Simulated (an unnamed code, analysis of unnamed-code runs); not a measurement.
**Charge state 0 of V_Cl in SrCl2 (Fm-3m)**

Aim: the structure, spin and electronic states of V_Cl in SrCl2 (Fm-3m) with charge 0. The model is a cell of 135 host atoms with 1 Cl taken out.

Main program and level: unnamed code; plane-wave PAW DFT, LDA; relaxation and single points of a defect supercell.

## 1. Set-up

The cell holds 134 atoms: 45 Sr and 89 Cl. Cell: a = 14.429 Å, b = 14.429 Å, c = 24.048 Å, α = 60.0°, β = 60.0°, γ = 60.0°. It derives from SrCl2 (space group Fm-3m). Nearest the centre at fractional (0.250, 0.583, 0.550): Sr84 at 2.95 Å, Sr39 at 2.95 Å, Sr69 at 2.95 Å, Sr81 at 2.95 Å, Cl41 at 3.40 Å, Cl71 at 3.40 Å, Cl26 at 3.40 Å, Cl38 at 3.40 Å.

Known beforehand: the electronic dielectric constant, 3.02, and the static one, 7.80, from a response run on this crystal (DFPT, PBEsol) at that run's own cell.

The cell's shortest repeat is 14.4 Å.

The total moment is held at 1 μB.

## 2. Geometry, LDA

Each atom starts 0.05 Å or so off its site in a random direction: a symmetric start keeps its symmetry, and would miss off-centre moves and Jahn–Teller distortions. Forces are taken at the zone centre alone. The electron count is odd, so at least one spin is unpaired; this run locks the moment at 1 μB.

Input file q0_M1.relax_smeared/input.yaml:

```yaml
crystal:
  lattice:
    - [0.0, 3.40095888, 3.40095888]
    - [3.40095888, 0.0, 3.40095888]
    - [3.40095888, 3.40095888, 0.0]
  atoms:
    - { symbol: Sr, position: [0.0, 0.0, 0.0] }
    - { symbol: Cl, position: [0.75, 0.75, 0.75] }
    - { symbol: Cl, position: [0.25, 0.25, 0.25] }
  supercell: [3, 3, 5]
  defects: [{ vacancy: 22 }]
basis:
  ecutwfc: 420
  xc_grid: 2
hamiltonian:
  xc: lda
kpoints:
  mp_grid: { grid: [1, 1, 1] }
magnetization:
  spin_polarized: true
  initial_magnetization: 1
  spin_locking: { lock_magnetization: hard }
scf:
  occupations: { method: fermi_dirac, width: 0.01 }
  max_iter: 80
output:
  forces: true
  charged_corrections: { epsilon: 3.02, static_epsilon: 7.8 }
relax:
  f_tol: 0.01
  max_steps: 80
  random_displacement: { amplitude: 0.05, seed: 8 }
checkpoint:
  write: "../q0_M1.relax_smeared.run"
  compress: false
  write_wavefunctions: true
  write_every: 100000
```

On the command line:

```console
dft run input.yaml --threads 4 --pin off --max-ram 15073MiB --backend cpu --events-out ev --progress --plain --runs-dir out
```

Numbers of over 12 decimals in the logs are rounded to 6 here.

Output:

```text
[... repeated set-up lines and file paths are left out, and long positions are rounded to six places ...]
Engine: dft, aarch64-unknown-linux-gnu
Pseudopotentials: kind: paw
Pseudopotential: Sr, paw, valence charge 10, recommended cutoff 420 eV (normal), Sr.paw
Pseudopotential: Cl, paw, valence charge 7, recommended cutoff 420 eV (normal), Cl.paw
Functional definition: SPW92
  exchange = slater_x
  correlation = pw_c
Crystal: 134 atoms, lattice volume = 3540.354 Å³
Basis set: ecut = 420 eV, 69141 PW (Γ), exchange–correlation on 200×200×324 points (8 copies of the dense FFT grid, shifted against one another)
Bands: 671, of which v1, the nominal top of the filled ones, is band 537 counted from 1 (536 counted from 0)
Symmetry: 1 space group operations
k-points: 1
Non-local potential: Sr, projectors of the file, l = 0: 3, l = 1: 2, l = 2: 2
Non-local potential: Cl, projectors of the file, l = 0: 2, l = 1: 2, l = 2: 2
PAW form: soft (Blöchl's): semilocal exchange-correlation on the pseudo side does not see the compensation charge
PAW frozen core: Sr, regenerated for the run's functional, and the local potential with it (the file was generated under x = pbe(κ = 0.804, μ = 0.219515), c = pbe(β = 0.066725))
PAW frozen core: Cl, regenerated for the run's functional, and the local potential with it (the file was generated under x = pbe(κ = 0.804, μ = 0.219515), c = pbe(β = 0.066725))
PAW one-centre angular grid: Sr, 110 points (default); XC on 64 Gauss nodes
PAW one-centre angular grid: Cl, 110 points (default); XC on 64 Gauss nodes
Initial density: superposition of atomic densities (chi_scale 0.1, normalization cell, long waves kept (reshape's long-wave potential 0.27 eV rms))
Starting moments: Σ|m| = 1 μB on 134 of 134 sites
Initial wavefunctions: pseudopotential atomic-orbital guess
Functional: x = slater, c = lda
SCF iter   1: F=—  HF=-248316.009092 eV  |F-HF|=—  |Δ(HF+E_count)|=         —  Δρ=2.29e-2 (↑2.29e-2 ↓2.29e-2)  dr2=1.46e2  dr2_m=3.13e-2  M=1.000 μB ∫|m|=1.038 μB  β_m=0.30  ethr=3.10e-3  ⟨swp⟩=11.0  Hψ=8130  notcnv=0  defer=34
preconditioner: auto → Resta (q_TF=auto, 2.236 Å⁻¹)  ε∞=4.2  [insulator: Δε(μ)=1.223 eV  Ē_g=9.327 eV  σ=0.010 eV  W_gap=1.00  n_scr=660 (ndim 8)  ℏωp=16.7 eV  f_vac=0.006  D(μ)=0.00/eV (n_scr^D=0)  ε∞_Penn≈4.2]
spin=Collinear: Resta preconditioning applied to the charge; magnetization (m = ρ↑ − ρ↓) channel mixes plain (no charge-response kernel on spin).
SCF iter   2: F=—  HF=-248282.392712 eV  |F-HF|=—  |Δ(HF+E_count)|=    3.36e1  Δρ=1.39e-2 (↑1.39e-2 ↓1.39e-2)  dr2=6.10e1  dr2_m=1.69e-2  M=1.000 μB ∫|m|=1.029 μB  β_m=0.55  ethr=3.10e-3  ⟨swp⟩=4.0  Hψ=2637  notcnv=0  defer=259
SCF iter   3: F=—  HF=-248256.409348 eV  |F-HF|=—  |Δ(HF+E_count)|=    2.60e1  Δρ=3.58e-3 (↑3.56e-3 ↓3.58e-3)  dr2=4.13e0  dr2_m=5.98e-4  M=1.000 μB ∫|m|=1.042 μB  β_m=0.77  ethr=3.10e-3  ⟨swp⟩=5.5  Hψ=3210  notcnv=0  defer=253
SCF iter   4: F=—  HF=-248254.982600 eV  |F-HF|=—  |Δ(HF+E_count)|=    1.43e0  Δρ=1.34e-3 (↑1.32e-3 ↓1.34e-3)  dr2=3.38e-1  dr2_m=7.63e-5  M=1.000 μB ∫|m|=1.020 μB  β_m=0.86  ethr=3.85e-4  ⟨swp⟩=8.5  Hψ=2604  notcnv=0  defer=254
SCF iter   5: F=—  HF=-248254.950835 eV  |F-HF|=—  |Δ(HF+E_count)|=   3.18e-2  Δρ=2.68e-4 (↑2.68e-4 ↓2.68e-4)  dr2=1.83e-2  dr2_m=3.15e-6  M=1.000 μB ∫|m|=1.027 μB  β_m=0.93  ethr=3.15e-5  ⟨swp⟩=7.0  Hψ=2435  notcnv=0  defer=255
SCF iter   6: F=—  HF=-248254.962024 eV  |F-HF|=—  |Δ(HF+E_count)|=   1.12e-2  Δρ=6.07e-5 (↑5.86e-5 ↓6.07e-5)  dr2=7.52e-4  dr2_m=1.16e-6  M=1.000 μB ∫|m|=1.021 μB  β_m=0.96  ethr=1.70e-6  ⟨swp⟩=5.5  Hψ=1894  notcnv=0  defer=253
SCF iter   7: F=—  HF=-248254.963886 eV  |F-HF|=—  |Δ(HF+E_count)|=   1.86e-3  Δρ=2.13e-5 (↑2.07e-5 ↓2.13e-5)  dr2=8.17e-5  dr2_m=3.40e-8  M=1.000 μB ∫|m|=1.020 μB  β_m=0.92  ethr=7.01e-8  ⟨swp⟩=2.0  Hψ=2049  notcnv=0  defer=253
SCF iter   8: F=—  HF=-248254.963898 eV  |F-HF|=—  |Δ(HF+E_count)|=   1.22e-5  Δρ=4.23e-6 (↑4.15e-6 ↓4.23e-6)  dr2=2.94e-6  dr2_m=1.82e-9  M=1.000 μB ∫|m|=1.019 μB  β_m=0.96  ethr=7.61e-9  ⟨swp⟩=2.0  Hψ=1802  notcnv=0  defer=253
SCF iter   9: F=-248254.963900 eV  HF=-248254.963900 eV  |F-HF|=1.95e-8  |Δ(HF+E_count)|=   1.43e-6  Δρ=6.83e-7 (↑6.61e-7 ↓6.83e-7)  dr2=7.37e-8  dr2_m=2.24e-10  M=1.000 μB ∫|m|=1.019 μB  ethr=2.33e-10  ⟨swp⟩=4.0  Hψ=3732  notcnv=0
SCF 1 converged in 9 iterations: F = -248254.963900 eV  dr2 = 7.37e-8
  greatest PAW one-centre occupation: 0.987 electrons in one spin orbital (limit 2), on the Sr atom at site 68 (counted from 0), in its partial waves of l = 0
relax step   1: F+E_penalty+E_count = -248254.96389972 eV  Δ(F+E_penalty+E_count) = +0.000e0 eV  max|allowed force component| = 3.657e-1 eV/Å  Δτ_max = 0.0000 Å  (9 SCF iters, dr2 threshold 2.50e-6 eV, accepted)
[... the SCF cycles and remarks between the steps are left out from here to the last step ...]
relax step   2: F+E_penalty+E_count = -248255.52871208 eV  Δ(F+E_penalty+E_count) = -5.648e-1 eV  max|allowed force component| = 2.635e-1 eV/Å  Δτ_max = 0.1187 Å  (6 SCF iters, dr2 threshold 8.36e-6 eV, accepted)
relax step   3: F+E_penalty+E_count = -248255.66703828 eV  Δ(F+E_penalty+E_count) = -1.383e-1 eV  max|allowed force component| = 7.238e-3 eV/Å  Δτ_max = 0.0440 Å  (6 SCF iters, dr2 threshold 4.34e-6 eV, accepted)
iter 1 solved again at ethr=4.34e-11 eV; its pass at ethr=3.10e-3 eV (dr2=4.65e-7 eV) is discarded
SCF iter   1: F=—  HF=-248255.667038 eV  |F-HF|=—  |Δ(HF+E_count)|=         —  Δρ=1.46e-6 (↑1.46e-6 ↓1.39e-6)  dr2=4.65e-7  dr2_m=2.42e-9  M=1.000 μB ∫|m|=1.021 μB  β_m=0.30  ethr=4.34e-11  ⟨swp⟩=1.0  Hψ=3724  notcnv=0  defer=254
SCF iter   2: F=—  HF=-248255.667038 eV  |F-HF|=—  |Δ(HF+E_count)|=   4.92e-8  Δρ=1.06e-6 (↑1.06e-6 ↓1.02e-6)  dr2=2.68e-7  dr2_m=1.37e-9  M=1.000 μB ∫|m|=1.021 μB  β_m=0.65  ethr=4.33e-11  ⟨swp⟩=1.5  Hψ=1089  notcnv=0  defer=254
SCF iter   3: F=-248255.667038 eV  HF=-248255.667038 eV  |F-HF|=8.96e-9  |Δ(HF+E_count)|=   1.30e-7  Δρ=2.15e-7 (↑2.15e-7 ↓2.14e-7)  dr2=1.65e-8  dr2_m=1.25e-11  M=1.000 μB ∫|m|=1.021 μB  ethr=9.32e-12  ⟨swp⟩=2.0  Hψ=3877  notcnv=0
SCF 4 converged in 3 iterations: F = -248255.667038 eV  dr2 = 1.65e-8
relax step   4: F+E_penalty+E_count = -248255.66703835 eV  Δ(F+E_penalty+E_count) = -7.462e-8 eV  max|allowed force component| = 7.241e-3 eV/Å  Δτ_max = 0.0000 Å  (3 SCF iters, accepted)
NSCF: frozen V_eff on 1 k-points
the band table was solved once a step of the walk had ended and its energy, with any forces and stress, was formed, with the checks that follow a solve (5553 applications of the Hamiltonian). They found nothing against the state; [...]
SCF converged after 3 iterations
Magnetization: 1.0000 μB (537.0000 up, 536.0000 down)
Absolute magnetization: 1.0198 μB (∫|ρ↑−ρ↓|, with the PAW one-centre terms)
Spin contamination: 0.0007 ħ² per cell (⟨S²⟩ above its minimum at these occupations)
Per-site moments (μB) at R_I (Å): [(3.6674456039171e-5, 1.214463), (2.4397494477608606e-5, 1.214578), (3.621422360288169e-5, 1.215047), [... 131 left out ...]
Free energy (F): -248255.667038 eV
Harris-Foulkes:  -248255.667038 eV  (|F-HF|=8.96e-9)
Internal energy: -248255.667038 eV  (E = F + TS)
E sigma→0 (E₀):  -248255.667038 eV
Fermi energy:    8.058735 (↑ 8.292435, ↓ 5.871607) eV
--- Per-component energies (eV) ---
  E_band       = -6135.509597
  E_kinetic    = 25479.304073
  E_local      = -51586.217916  (includes V_loc(G=0)·N_el)
  E_nonlocal   = 11964.866800
  E_hartree    = 13991.171912
  E_xc         = -17213.432528
  E_vxc        = -18177.161149  (∫ρ·V_xc dr)
  E_paw        = -172521.616725  (= ΣΔE_a)
  E_vpaw       = -1798.653923  (= ΣTr[D̂ρ^β])
  E_aug_tail   = 0.008796  (compensation charges beyond the density's cutoff)
  E_ewald      = -58399.941310
  E_core_change = 30.189858  (= ΣΔE_core)
  E_smearing   = -0.000000  (= −TS)
  E_closure    = -0.000000  (closes the sum)
  Σ components = -248255.667038   (vs F -248255.667038, Δ=0.00e0)
--- Forces (eV/Å), atoms counted from 1 ---
  atom   1  Sr    -0.00282167     0.00231620    -0.00006283
  atom   2  Cl     0.00166388    -0.00027481     0.00062697
  [... 23 atoms left out ...]
  atom  26  Cl     0.00051211     0.00018725     0.00294211
  [... 11 atoms left out ...]
  atom  38  Cl    -0.00042048     0.00250207     0.00309405
  atom  39  Sr    -0.00458910     0.00670344     0.00029291
  [... 1 atom left out ...]
  atom  41  Cl    -0.00184482    -0.00347930     0.00124010
  [... 26 atoms left out ...]
  atom  68  Cl     0.00178941     0.00058136     0.00154357
  atom  69  Sr     0.00618413    -0.00485260     0.00409283
  [... 1 atom left out ...]
  atom  71  Cl     0.00119508     0.00650818     0.00263512
  [... 9 atoms left out ...]
  atom  81  Sr     0.00467900     0.00365207    -0.00369873
  [... 1 atom left out ...]
  atom  83  Cl     0.00312643    -0.00120022    -0.00592827
  atom  84  Sr    -0.00469692    -0.00082866    -0.00601488
  [... 50 atoms left out ...]
  max |Σ_I F_I| component: 1.40e-5 eV/Å
--- Band table (eV) ---
  k-point 0 ↑: bands = ["-28.9551", "-28.9541", "-28.9537", "-28.9531", [... 663 left out ...] "10.9875", "11.0108", "11.0135", "11.0383"]
  k-point 0 ↓: bands = ["-28.9545", "-28.9535", "-28.9531", "-28.9525", [... 663 left out ...] "11.0009", "11.0437", "11.0453", "11.0631"]
--- Relaxed structure (4 steps of the walk, 4 accepted, 0 SCFs on fresh bases) ---
  F+E_penalty+E_count = -248255.66703835 eV   max|allowed force component| = 7.241e-3 eV/Å
  atoms:
    - { symbol: Sr, position: [0.000262, -0.000139, -0.000257] }
    - { symbol: Cl, position: [0.250524, 0.249629, 0.149716] }
    [... 23 atoms left out ...]
    - { symbol: Cl, position: [0.086428, 0.419119, 0.648072] }
    [... 11 atoms left out ...]
    - { symbol: Cl, position: [0.086415, 0.747050, 0.451357] }
    - { symbol: Sr, position: [0.000444, 0.666480, 0.599708] }
    [... 1 atom left out ...]
    - { symbol: Cl, position: [0.086466, 0.747061, 0.648167] }
    [... 26 atoms left out ...]
    - { symbol: Cl, position: [0.414235, 0.419185, 0.451398] }
    - { symbol: Sr, position: [0.333655, 0.333001, 0.599717] }
    [... 1 atom left out ...]
    - { symbol: Cl, position: [0.414052, 0.419312, 0.647998] }
    [... 9 atoms left out ...]
    - { symbol: Sr, position: [0.333878, 0.666448, 0.399658] }
    [... 1 atom left out ...]
    - { symbol: Cl, position: [0.414734, 0.747085, 0.451211] }
    - { symbol: Sr, position: [0.333774, 0.666592, 0.599634] }
    [... 50 atoms left out ...]
```

Run time: 8.4 min. Hardware: 4 threads of Arm Neoverse V2, shared host; peak memory 11 GiB; 33 min of CPU time.

Relaxation path:

| step | energy less that of the first step (eV) | largest force component (eV/Å) |
| --- | --- | --- |
| 1 | 0.0000 | 0.3657 |
| 2 | -0.5648 | 0.2635 |
| 3 | -0.7031 | 0.0072 |
| 4 | -0.7031 | 0.0072 |

The atoms that moved most (Å, from the sites as typed, ahead of the random displacement, the mean shift of all atoms taken out):

| atom | dx | dy | dz | length |
| --- | --- | --- | --- | --- |
| Cl71 | 0.000 | -0.060 | -0.002 | 0.060 |
| Cl68 | 0.056 | -0.001 | -0.001 | 0.056 |
| Cl38 | 0.000 | 0.055 | -0.001 | 0.055 |
| Cl26 | -0.001 | -0.001 | 0.055 | 0.055 |
| Cl41 | -0.054 | 0.001 | 0.000 | 0.054 |
| Cl83 | -0.002 | 0.001 | -0.051 | 0.052 |
| Cl49 | 0.021 | 0.003 | -0.002 | 0.021 |
| Cl55 | 0.000 | -0.020 | 0.001 | 0.020 |

The largest force component ends at 0.0072 eV/Å, within the tolerance of 0.01 eV/Å. The energy fell by 0.70 eV, counted from the randomly displaced start.

The atoms nearest to the centre after the run:

| atom | distance (Å) |
| --- | --- |
| Sr39 | 2.940 |
| Sr84 | 2.942 |
| Sr69 | 2.949 |
| Sr81 | 2.952 |
| Cl41 | 3.340 |
| Cl71 | 3.340 |
| Cl26 | 3.344 |
| Cl38 | 3.346 |
| Cl68 | 3.351 |
| Cl83 | 3.352 |

[end of part 1 of 2]

[Logs are printed without paths, hosts, clocks, repeated set-up lines and the standing remarks that a program may print on its own settings, such as how far it seeks lower states.]

[Hosts, paths, dates, database ids (printed as entryN), source tags and the programs' standing remarks are cut or masked in the printed files.]

[A defect's name tells the site on which it was built; relaxed atoms can leave that site.]

[For some hosts the program warned that the k-mesh of the response run may be too coarse for force constants and the static dielectric constant; such warnings are not shown here.]
